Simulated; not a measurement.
# Magnetic state of InCo3N from several starts

Does InCo3N prefer parallel or opposed moments?

Program: an electronic-structure code. Level of theory: LDA; plane-wave spin-polarised DFT, collinear, default PAW files, self-consistent single point. Results are calculated unless marked as measured.

## Step 1: The starting structure

It takes space group Pm-3m (No. 221, cubic). Conventional cell: a = 3.827 Å, b = 3.827 Å, c = 3.827 Å, α = 90.00°, β = 90.00°, γ = 90.00°. Nearest to In lie 12 Co at 2.71 Å. Co has 2 N at 1.91 Å nearest. Nearest to N lie 6 Co at 1.91 Å. Farther neighbours and most contacts between anions are not listed.

## Step 2: Run 1 (ferro +++)

A self-consistent run from these starting moments shows which magnetic state they lead to.

All moments start parallel, the simplest order.

File input.yaml:

```yaml
crystal:
  lattice:
    - [3.8271013967, 0.0, 0.0]
    - [0.0, 3.8271013967, 0.0]
    - [0.0, 0.0, 3.8271013967]
  atoms:
    - { symbol: In, position: [0.0, 0.0, 0.0] }
    - { symbol: Co, position: [0.5, 0.5, 0.0], spin: 2.0 }
    - { symbol: Co, position: [0.5, 0.0, 0.5], spin: 2.0 }
    - { symbol: Co, position: [0.0, 0.5, 0.5], spin: 2.0 }
    - { symbol: "N", position: [0.5, 0.5, 0.5] }
magnetization:
  spin_polarized: true
kpoints:
  mp_grid: { grid: [12, 12, 12] }
hamiltonian:
  xc: lda
scf:
  occupations: { method: fermi_dirac, width: 0.1 }
checkpoint:
  write: ground.run
  compress: false
  write_wavefunctions: false
  write_every: 100000
```

Launch:

```bash
$ dft run input.yaml --threads 4 --pin off --max-ram 8192MiB --backend cpu --events-out ev --progress --plain --runs-dir out
```

Numbers of over 12 decimals in the logs are rounded to 6 here.

Log:

```text
Engine: dft, x86_64-unknown-linux-gnu
Pseudopotentials: kind: paw
Pseudopotential: In, paw, valence charge 13, recommended cutoff 420 eV (normal), In.paw
Pseudopotential: Co, paw, valence charge 17, recommended cutoff 420 eV (normal), Co.paw
Pseudopotential: N, paw, valence charge 5, recommended cutoff 420 eV (normal), N.paw
Functional definition: SPW92
  exchange = slater_x
  correlation = pw_c
Crystal: 5 atoms, lattice volume = 56.054 Å³
Basis set: ecut = 420 eV, 1045 PW (Γ)
Bands: 45, of which v1, the nominal top of the filled ones, is band 35 counted from 1 (34 counted from 0)
Symmetry: 48 space group operations
Space group: Pm-3m (ITA 221), of the structure as read, at distance tolerance 3.8e-5 Å
Magnetic group: BNS 221.92 (UNI 1594), of the structure as read, at distance tolerance 3.8e-5 Å
k-points: 84 of 1728
Non-local potential: In, projectors of the file, l = 0: 2, l = 1: 2, l = 2: 2, l = 3: 2
Non-local potential: Co, projectors of the file, l = 0: 3, l = 1: 2, l = 2: 3, l = 3: 1
Non-local potential: N, projectors of the file, l = 0: 2, l = 1: 2, l = 2: 1
PAW form: soft (Blöchl's): semilocal exchange-correlation on the pseudo side does not see the compensation charge
PAW frozen core: In, regenerated for the run's functional, and the local potential with it (the file was generated under x = pbe(κ = 0.804, μ = 0.219515), c = pbe(β = 0.066725))
PAW frozen core: Co, regenerated for the run's functional, and the local potential with it (the file was generated under x = pbe(κ = 0.804, μ = 0.219515), c = pbe(β = 0.066725))
PAW frozen core: N, regenerated for the run's functional, and the local potential with it (the file was generated under x = pbe(κ = 0.804, μ = 0.219515), c = pbe(β = 0.066725))
PAW one-centre angular grid: In, 590 points (default); XC on 64 Gauss nodes
PAW one-centre angular grid: Co, 590 points (default); XC on 64 Gauss nodes
PAW one-centre angular grid: N, 110 points (default); XC on 64 Gauss nodes
Initial density: superposition of atomic densities (chi_scale 0.1, normalization cell, long waves kept (reshape's long-wave potential 0.01 eV rms))
Starting moments: Σ|m| = 6 μB on 3 of 5 sites
Initial wavefunctions: pseudopotential atomic-orbital guess
Functional: x = slater, c = lda
iter 1 solved again at ethr=1.10e-3 eV; its pass at ethr=3.10e-3 eV (dr2=7.62e-1 eV) is discarded
SCF iter   1: F=—  HF=-21014.529445 eV  |F-HF|=—  |Δ(HF+E_count)|=         —  Δρ=9.07e-2 (↑7.84e-2 ↓9.07e-2)  dr2=7.61e-1  dr2_m=3.28e0  M=3.177 μB ∫|m|=3.465 μB  β_m=0.30  ethr=1.10e-3  ⟨swp⟩=1.4  Hψ=34914  notcnv=0
Mixer restart at iter 1: flushing history
preconditioner: auto → Kerker (q_TF=auto, 2.824 Å⁻¹)  [metal: Δε(μ)=0.006 eV  Ē_g=10.832 eV  σ=0.100 eV  W_gap=0.02  n_scr=18 (ndim 8)  ℏωp=33.3 eV  f_vac=0.000  D(μ)=4.05/eV (n_scr^D=32)]
spin=Collinear: Kerker preconditioning applied to the charge; magnetization (m = ρ↑ − ρ↓) channel mixes plain (no charge-response kernel on spin).
SCF iter   2: F=—  HF=-21016.596357 eV  |F-HF|=—  |Δ(HF+E_count)|=    2.07e0  Δρ=7.79e-2 (↑5.61e-2 ↓7.79e-2)  dr2=7.71e-1  dr2_m=2.09e0  M=2.994 μB ∫|m|=3.278 μB  β_m=0.63  ethr=1.10e-3  ⟨swp⟩=2.0  Hψ=9265  notcnv=0
SCF iter   3: F=—  HF=-21020.378720 eV  |F-HF|=—  |Δ(HF+E_count)|=    3.78e0  Δρ=3.04e-2 (↑3.04e-2 ↓1.13e-2)  dr2=2.57e-1  dr2_m=1.27e-1  M=2.297 μB ∫|m|=2.547 μB  β_m=0.64  ethr=1.10e-3  ⟨swp⟩=3.1  Hψ=17125  notcnv=0  defer=163
SCF iter   4: F=—  HF=-21020.174698 eV  |F-HF|=—  |Δ(HF+E_count)|=         —  Δρ=9.49e-3 (↑5.50e-3 ↓9.49e-3)  dr2=1.61e-1  dr2_m=6.84e-3  M=2.202 μB ∫|m|=2.437 μB  β_m=0.64  ethr=3.73e-4  ⟨swp⟩=2.0  Hψ=15440  notcnv=0  defer=344
Mixer restart at iter 4: flushing history
SCF iter   5: F=—  HF=-21020.168066 eV  |F-HF|=—  |Δ(HF+E_count)|=   6.63e-3  Δρ=1.09e-2 (↑1.09e-2 ↓8.31e-3)  dr2=8.63e-2  dr2_m=1.27e-3  M=2.207 μB ∫|m|=2.432 μB  β_m=0.56  ethr=2.34e-4  ⟨swp⟩=2.0  Hψ=11134  notcnv=0  defer=344
SCF iter   6: F=—  HF=-21020.179906 eV  |F-HF|=—  |Δ(HF+E_count)|=   1.18e-2  Δρ=2.49e-3 (↑2.49e-3 ↓2.16e-3)  dr2=1.01e-2  dr2_m=2.61e-4  M=2.220 μB ∫|m|=2.444 μB  β_m=0.74  ethr=1.25e-4  ⟨swp⟩=2.0  Hψ=12051  notcnv=0  defer=342
SCF iter   7: F=—  HF=-21020.196098 eV  |F-HF|=—  |Δ(HF+E_count)|=   1.62e-2  Δρ=2.70e-3 (↑2.16e-3 ↓2.70e-3)  dr2=8.50e-3  dr2_m=4.80e-5  M=2.233 μB ∫|m|=2.453 μB  β_m=0.84  ethr=1.46e-5  ⟨swp⟩=2.2  Hψ=12523  notcnv=0  defer=341
SCF iter   8: F=—  HF=-21020.195176 eV  |F-HF|=—  |Δ(HF+E_count)|=   9.22e-4  Δρ=4.49e-4 (↑4.49e-4 ↓1.87e-4)  dr2=9.88e-5  dr2_m=1.76e-5  M=2.240 μB ∫|m|=2.460 μB  β_m=0.92  ethr=1.23e-5  ⟨swp⟩=2.0  Hψ=9419  notcnv=0  defer=341
SCF iter   9: F=—  HF=-21020.195212 eV  |F-HF|=—  |Δ(HF+E_count)|=   3.58e-5  Δρ=2.19e-4 (↑2.19e-4 ↓1.44e-4)  dr2=4.79e-5  dr2_m=9.24e-7  M=2.240 μB ∫|m|=2.460 μB  β_m=0.96  ethr=1.43e-7  ⟨swp⟩=2.4  Hψ=12528  notcnv=0  defer=341
SCF iter  10: F=—  HF=-21020.195200 eV  |F-HF|=—  |Δ(HF+E_count)|=   1.19e-5  Δρ=1.00e-4 (↑3.10e-5 ↓1.00e-4)  dr2=4.43e-6  dr2_m=1.05e-6  M=2.241 μB ∫|m|=2.461 μB  β_m=0.98  ethr=6.94e-8  ⟨swp⟩=2.0  Hψ=10275  notcnv=0  defer=341
SCF iter  11: F=—  HF=-21020.195201 eV  |F-HF|=—  |Δ(HF+E_count)|=   1.12e-6  Δρ=5.73e-5 (↑1.51e-5 ↓5.73e-5)  dr2=1.51e-6  dr2_m=3.37e-7  M=2.241 μB ∫|m|=2.462 μB  β_m=0.99  ethr=6.42e-9  ⟨swp⟩=2.0  Hψ=9321  notcnv=0  defer=341
SCF iter  12: F=—  HF=-21020.195201 eV  |F-HF|=—  |Δ(HF+E_count)|=   1.43e-8  Δρ=1.53e-5 (↑3.55e-6 ↓1.53e-5)  dr2=7.85e-8  dr2_m=3.48e-8  M=2.242 μB ∫|m|=2.462 μB  β_m=0.99  ethr=2.18e-9  ⟨swp⟩=1.9  Hψ=9419  notcnv=0  defer=341
SCF iter  13: F=-21020.195201 eV  HF=-21020.195201 eV  |F-HF|=8.88e-10  |Δ(HF+E_count)|=   8.96e-9  Δρ=1.17e-6 (↑1.17e-6 ↓9.36e-7)  dr2=1.36e-9  dr2_m=5.58e-11  M=2.242 μB ∫|m|=2.463 μB  ethr=1.14e-10  ⟨swp⟩=1.0  Hψ=18995  notcnv=0
SCF 1 converged in 13 iterations: F = -21020.195201 eV  dr2 = 1.36e-9
  greatest PAW one-centre occupation: 1.002 electrons in one spin orbital (limit 2), on the Co atom at site 2 (counted from 0), in its partial waves of l = 1
SCF converged after 13 iterations
Magnetization: 2.2418 μB (35.6209 up, 33.3791 down)
Absolute magnetization: 2.4626 μB (∫|ρ↑−ρ↓|, with the PAW one-centre terms)
Spin contamination: 0.0199 ħ² per cell (⟨S²⟩ above its minimum at these occupations)
Per-site moments (μB) at R_I (Å): [(-0.029686, 1.116295), (0.711091, 0.789340), (0.711091, 0.789340), (0.711091, 0.789340), (0.071085, 0.789340)]
Free energy (F): -21020.195201 eV
Harris-Foulkes:  -21020.195201 eV  (|F-HF|=8.88e-10)
Internal energy: -21020.048133 eV  (E = F + TS)
E sigma→0 (E₀):  -21020.121667 eV
Entropy (-TS):   -0.147068 eV (-29.414 meV/atom)
Fermi energy:    17.179427 eV
--- Per-component energies (eV) ---
  E_band       = -699.650239
  E_kinetic    = 1738.303095
  E_local      = -10390.461391  (includes V_loc(G=0)·N_el)
  E_nonlocal   = 1812.283076
  E_hartree    = 4368.126757
  E_xc         = -745.059309
  E_vxc        = -789.996870  (∫ρ·V_xc dr)
  E_paw        = -8499.959702  (= ΣΔE_a)
  E_vpaw       = -1806.035059  (= ΣTr[D̂ρ^β])
  E_aug_tail   = 0.000074  (compensation charges beyond the density's cutoff)
  E_ewald      = -9304.900065
  E_core_change = 1.619332  (= ΣΔE_core)
  E_smearing   = -0.147068  (= −TS)
  E_closure    = 0.000000  (closes the sum)
  Σ components = -21020.195201   (vs F -21020.195201, Δ=0.00e0)
```

Elapsed: 6.7 s, on 4 threads of Intel Xeon Platinum 8488C (Sapphire Rapids), shared host; peak memory 0.69 GiB.

The column dr2 measures how far the density is from self-consistency, as an energy; F and HF (Harris–Foulkes) agree once it is small.

Site moment by atom:

```
atom  site moment (μB)
 In1            -0.030
 Co2             0.711
 Co3             0.711
 Co4             0.711
  N5             0.071
```

The run ends ferromagnetic, with moments up to 0.711 μB.

## Step 3: Run 2 (ferri ++−)

Opposed moments come next; the k mesh has the same density, so that energies compare.

Changes to input.yaml since step 2:

```diff
@@ -9,3 +9,3 @@
     - { symbol: Co, position: [0.5, 0.0, 0.5], spin: 2.0 }
-    - { symbol: Co, position: [0.0, 0.5, 0.5], spin: 2.0 }
+    - { symbol: Co, position: [0.0, 0.5, 0.5], spin: -2.0 }
     - { symbol: "N", position: [0.5, 0.5, 0.5] }
```

Log:

```text
[...]
Crystal: 5 atoms, lattice volume = 56.054 Å³
Basis set: ecut = 420 eV, 1045 PW (Γ)
Bands: 45, of which v1, the nominal top of the filled ones, is band 35 counted from 1 (34 counted from 0)
Symmetry: 16 space group operations
[...]
k-points: 196 of 1728
[...]
Starting moments: Σ|m| = 6 μB on 3 of 5 sites
[...]
SCF iter  18: F=-21020.195201 eV  HF=-21020.195201 eV  |F-HF|=2.45e-9  |Δ(HF+E_count)|=   2.12e-9  Δρ=1.59e-6 (↑8.05e-7 ↓1.59e-6)  dr2=2.63e-9  dr2_m=9.22e-11  M=2.242 μB ∫|m|=2.463 μB  ethr=5.82e-11  ⟨swp⟩=1.0  Hψ=38771  notcnv=0
SCF 1 converged in 18 iterations: F = -21020.195201 eV  dr2 = 2.63e-9
[...]
SCF converged after 18 iterations
Magnetization: 2.2418 μB (35.6209 up, 33.3791 down)
Absolute magnetization: 2.4626 μB (∫|ρ↑−ρ↓|, with the PAW one-centre terms)
[...]
Per-site moments (μB) at R_I (Å): [(-0.029686, 1.116295), (0.711090, 0.789340), (0.711090, 0.789340), (0.711086, 0.789340), (0.071086, 0.789340)]
Free energy (F): -21020.195201 eV
[...]
Internal energy: -21020.048132 eV  (E = F + TS)
E sigma→0 (E₀):  -21020.121667 eV
Entropy (-TS):   -0.147069 eV (-29.414 meV/atom)
Fermi energy:    17.179409 eV
[...]
```

Elapsed: 20 s, on 4 threads; peak memory 1 GiB; 76 s of CPU time.

Site moment by atom:

```
atom  site moment (μB)
 In1            -0.030
 Co2             0.711
 Co3             0.711
 Co4             0.711
  N5             0.071
```

The run ends ferromagnetic, with moments up to 0.711 μB; some typed moments turned over.

## Step 4: Start 3: antiferro q=(0,0,1/2) +−+−+−

Wavevectors q are in fractions of the reciprocal vectors of the first cell as typed.

The cell is doubled to 10 atoms to hold this order.

input.yaml, the sections that differ from step 3:

```yaml
crystal:
  lattice:
    - [3.8271013967, 0.0, 0.0]
    - [0.0, 3.8271013967, 0.0]
    - [0.0, 0.0, 7.6542027934]
  atoms:
    - { symbol: In, position: [0.0, 0.0, 0.0] }
    - { symbol: In, position: [0.0, 0.0, 0.5] }
    - { symbol: Co, position: [0.5, 0.5, 0.0], spin: 2.0 }
    - { symbol: Co, position: [0.5, 0.5, 0.5], spin: -2.0 }
    - { symbol: Co, position: [0.5, 0.0, 0.25], spin: 2.0 }
    - { symbol: Co, position: [0.5, 0.0, 0.75], spin: -2.0 }
    - { symbol: Co, position: [0.0, 0.5, 0.25], spin: 2.0 }
    - { symbol: Co, position: [0.0, 0.5, 0.75], spin: -2.0 }
    - { symbol: "N", position: [0.5, 0.5, 0.25] }
    - { symbol: "N", position: [0.5, 0.5, 0.75] }
kpoints:
  mp_grid: { grid: [12, 12, 6] }
# magnetization, hamiltonian, scf, checkpoint: as in step 3
```

Log:

```text
[... 8 set-up lines as in the run before ...]
Crystal: 10 atoms, lattice volume = 112.109 Å³
Basis set: ecut = 420 eV, 2153 PW (Γ)
[...]
SCF 1 converged in 31 iterations: F = -42040.312608 eV  dr2 = 2.58e-8
[...]
Starting moments: Σ|m| = 12 μB on 6 of 10 sites; this step starts from the density that it was given
[...]
the translation (0, 0, 0.5) carries every atom to within crystal.symmetry.tolerance of an atom of its element with the starting moment reversed, but both spin channels are solved: the run starts from a saved state that isn't shown to keep it, or this solve from the single point that its walk made first
[...]
spin=Collinear: Kerker preconditioning applied to the charge; magnetization (m = ρ↑ − ρ↓) channel mixes plain (no charge-response kernel on spin).
```

Run time: 5 min. Hardware: 4 threads; peak memory 4.6 GiB.

The run was cut off at the time limit after its SCF loop had closed; no result of it is taken.

## Step 5: Order 4, typed as antiferro q=(0,1/2,1/2) +−+−+−

This order needs a doubled cell of 10 atoms.

input.yaml, the sections that differ from step 4:

```yaml
crystal:
  lattice:
    - [3.8271013967, 0.0, 0.0]
    - [0.0, 7.6542027934, 0.0]
    - [0.0, 3.8271013967, 3.8271013967]
  atoms:
    - { symbol: In, position: [0.0, 0.0, 0.0] }
    - { symbol: In, position: [0.0, 0.5, 0.0] }
    - { symbol: Co, position: [0.5, 0.25, 0.0], spin: 2.0 }
    - { symbol: Co, position: [0.5, 0.75, 0.0], spin: -2.0 }
    - { symbol: Co, position: [0.5, 0.75, 0.5], spin: 2.0 }
    - { symbol: Co, position: [0.5, 0.25, 0.5], spin: -2.0 }
    - { symbol: Co, position: [0.0, 0.0, 0.5], spin: 2.0 }
    - { symbol: Co, position: [0.0, 0.5, 0.5], spin: -2.0 }
    - { symbol: "N", position: [0.5, 0.0, 0.5] }
    - { symbol: "N", position: [0.5, 0.5, 0.5] }
kpoints:
  mp_grid: { grid: [12, 6, 12] }
# magnetization, hamiltonian, scf, checkpoint: as in step 4
```

Log:

```text
[... 8 set-up lines as in the run before ...]
[...]
Error: SIGTERM received: cancelled ahead of the end of the searches for a lower state and the checks behind the self-consistent cycle: the result that stood is reported, with what was made of it, and may lie above the state on which the run would have ended. A resume of <dir> goes on from the state saved last, or from a result that was left at `state.next`, and makes the searches and checks that nothing else bars: give the resume the same folder of runs
Name the folder of runs with --runs-dir
[key lines of the parts left out:]
SCF converged after 19 iterations
Magnetization: 0.0000 μB (69.0000 up, 69.0000 down)
Free energy (F): -42040.294860 eV
Fermi energy:    17.151853 eV
```

Elapsed: 4.9 min, on 4 threads; peak memory 3.5 GiB.

The run was cut off at the time limit after its SCF loop had closed; no result of it is taken.

The program's message: “Error: SIGTERM received: cancelled ahead of the end of the searches for a lower state and the checks behind the self-consistent cycle: the result that stood is reported, with what was made of it, and …”

## Step 6: Run 5 (antiferro q=(0,0,1/2) +−+−−+)

The density is converged from the given moments; the state reached depends on that start.

The cell is doubled to 10 atoms to hold this order.

input.yaml, the sections that differ from step 5:

```yaml
crystal:
  lattice:
    - [3.8271013967, 0.0, 0.0]
    - [0.0, 3.8271013967, 0.0]
    - [0.0, 0.0, 7.6542027934]
  atoms:
    - { symbol: In, position: [0.0, 0.0, 0.0] }
    - { symbol: In, position: [0.0, 0.0, 0.5] }
    - { symbol: Co, position: [0.5, 0.5, 0.0], spin: 2.0 }
    - { symbol: Co, position: [0.5, 0.5, 0.5], spin: -2.0 }
    - { symbol: Co, position: [0.5, 0.0, 0.25], spin: 2.0 }
    - { symbol: Co, position: [0.5, 0.0, 0.75], spin: -2.0 }
    - { symbol: Co, position: [0.0, 0.5, 0.25], spin: -2.0 }
    - { symbol: Co, position: [0.0, 0.5, 0.75], spin: 2.0 }
    - { symbol: "N", position: [0.5, 0.5, 0.25] }
    - { symbol: "N", position: [0.5, 0.5, 0.75] }
kpoints:
  mp_grid: { grid: [12, 12, 6] }
# magnetization, hamiltonian, scf, checkpoint: as in step 5
```

Log:

```text
[...]
Crystal: 10 atoms, lattice volume = 112.109 Å³
Basis set: ecut = 420 eV, 2153 PW (Γ)
Bands: 90, of which v1, the nominal top of the filled ones, is band 69 counted from 1 (68 counted from 0)
Symmetry: 8 space group operations
[...]
k-points: 112 of 864 (time reversal used)
[...]
Starting moments: Σ|m| = 12 μB on 6 of 10 sites
[...]
k-point 0 ↑: bands = [... 65 lower, 16.9087, 16.9087, 16.9799, 16.9799, 16.9799, 16.9809, 17.2269, 18.8167, ... 17 higher]
  k-point 1 ↑: bands = [... 65 lower, 16.9129, 16.9129, 16.9741, 16.9741, 16.9799, 16.9808, 17.1967, 18.8039, ... 17 higher]
  k-point 2 ↑: bands = [... 65 lower, 16.9246, 16.9246, 16.9596, 16.9596, 16.9801, 16.9806, 17.1078, 18.7851, ... 17 higher]
  k-point 111 ↓: bands = [... 65 lower, 16.7431, 16.8207, 16.8207, 17.3064, 17.3064, 17.3064, 17.3064, 18.1024, ... 17 higher]
[key lines of the parts left out:]
SCF converged after 20 iterations
Magnetization: 0.0000 μB (69.0000 up, 69.0000 down)
Free energy (F): -42040.294860 eV
Fermi energy:    17.151852 eV
```

The job ended after 2.7 min (4 threads; peak memory 2.4 GiB).

The run ends non-magnetic by the rule used here (no moment over 0.15 μB; the largest is 0.000), 9.55 meV an atom above the first run in free energy.

## Step 7: Ranking

Lowest of the starts tried; no proof of the ground state; «order kept» is no where a typed moment turned over or fell under 0.15 μB. Ranking, by row:

```
                 typed order    final state  order kept  energy over the lowest (meV an atom)  energy (meV a magnetic atom)  largest moment (μB)  net moment (μB a cell)  atoms
                   ferro +++  ferromagnetic         yes                                     0                             0                0.711                   2.242      5
                   ferri ++-  ferromagnetic          no                                     0                             0                0.711                   2.242      5
antiferro q=(0,0,1/2) +-+--+   non-magnetic          no                                 9.554                         15.92                    0                       0     10
```

## Step 8: Summary of results

```json
{
  "lowest state found": "ferromagnetic (typed ferro +++)",
  "largest site moment in that state": "0.711 μB",
  "net moment a cell in that state": "2.24 μB",
  "next state": "non-magnetic, 15.9 meV a magnetic atom higher"
}
```

What this shows: Of the runs that finished, the ferromagnetic state from the start «ferro +++» lies lowest, with moments up to 0.711 μB, 16 meV a magnetic atom below the next, a non-magnetic state. That difference is the free energy gained by forming the moments at this smearing; at zero width it is larger. 2 of 3 starts lost or turned typed moments, so their energies belong to the state reached, not the one typed. Not in the ranking, since the run did not finish: «antiferro q=(0,0,1/2) +−+−+−» and «antiferro q=(0,1/2,1/2) +−+−+−». These are free energies at a smearing of 0.1 eV; extrapolated to zero width the step to the next state is 27.1 meV a magnetic atom.

**Limits.** Only free energies at a smearing of 0.1 eV are compared; with states at the Fermi level the differences shift at zero width. Only 2 distinct end states were reached, which is no proof of the ground state: further patterns and wavevectors are not in the ranking. The cell is a computed entry of a database, at its computed volume; whether it is the phase that this substance takes at low temperature was not checked, so the results belong to this structure alone.

[Logs and program files are shortened in this print: banners, set-up blocks, solver, clock and traceback lines can be left out without a mark of their own.]

[Logs are printed without paths, hosts, clocks, repeated set-up lines and the standing remarks that a program may print on its own settings, such as how far it seeks lower states.]

[Hosts, paths, dates, database ids (printed as entryN), source tags and the programs' standing remarks are cut or masked in the printed files.]

[Where a cell is said to come from a database of computed structures, the database is the Materials Project.]
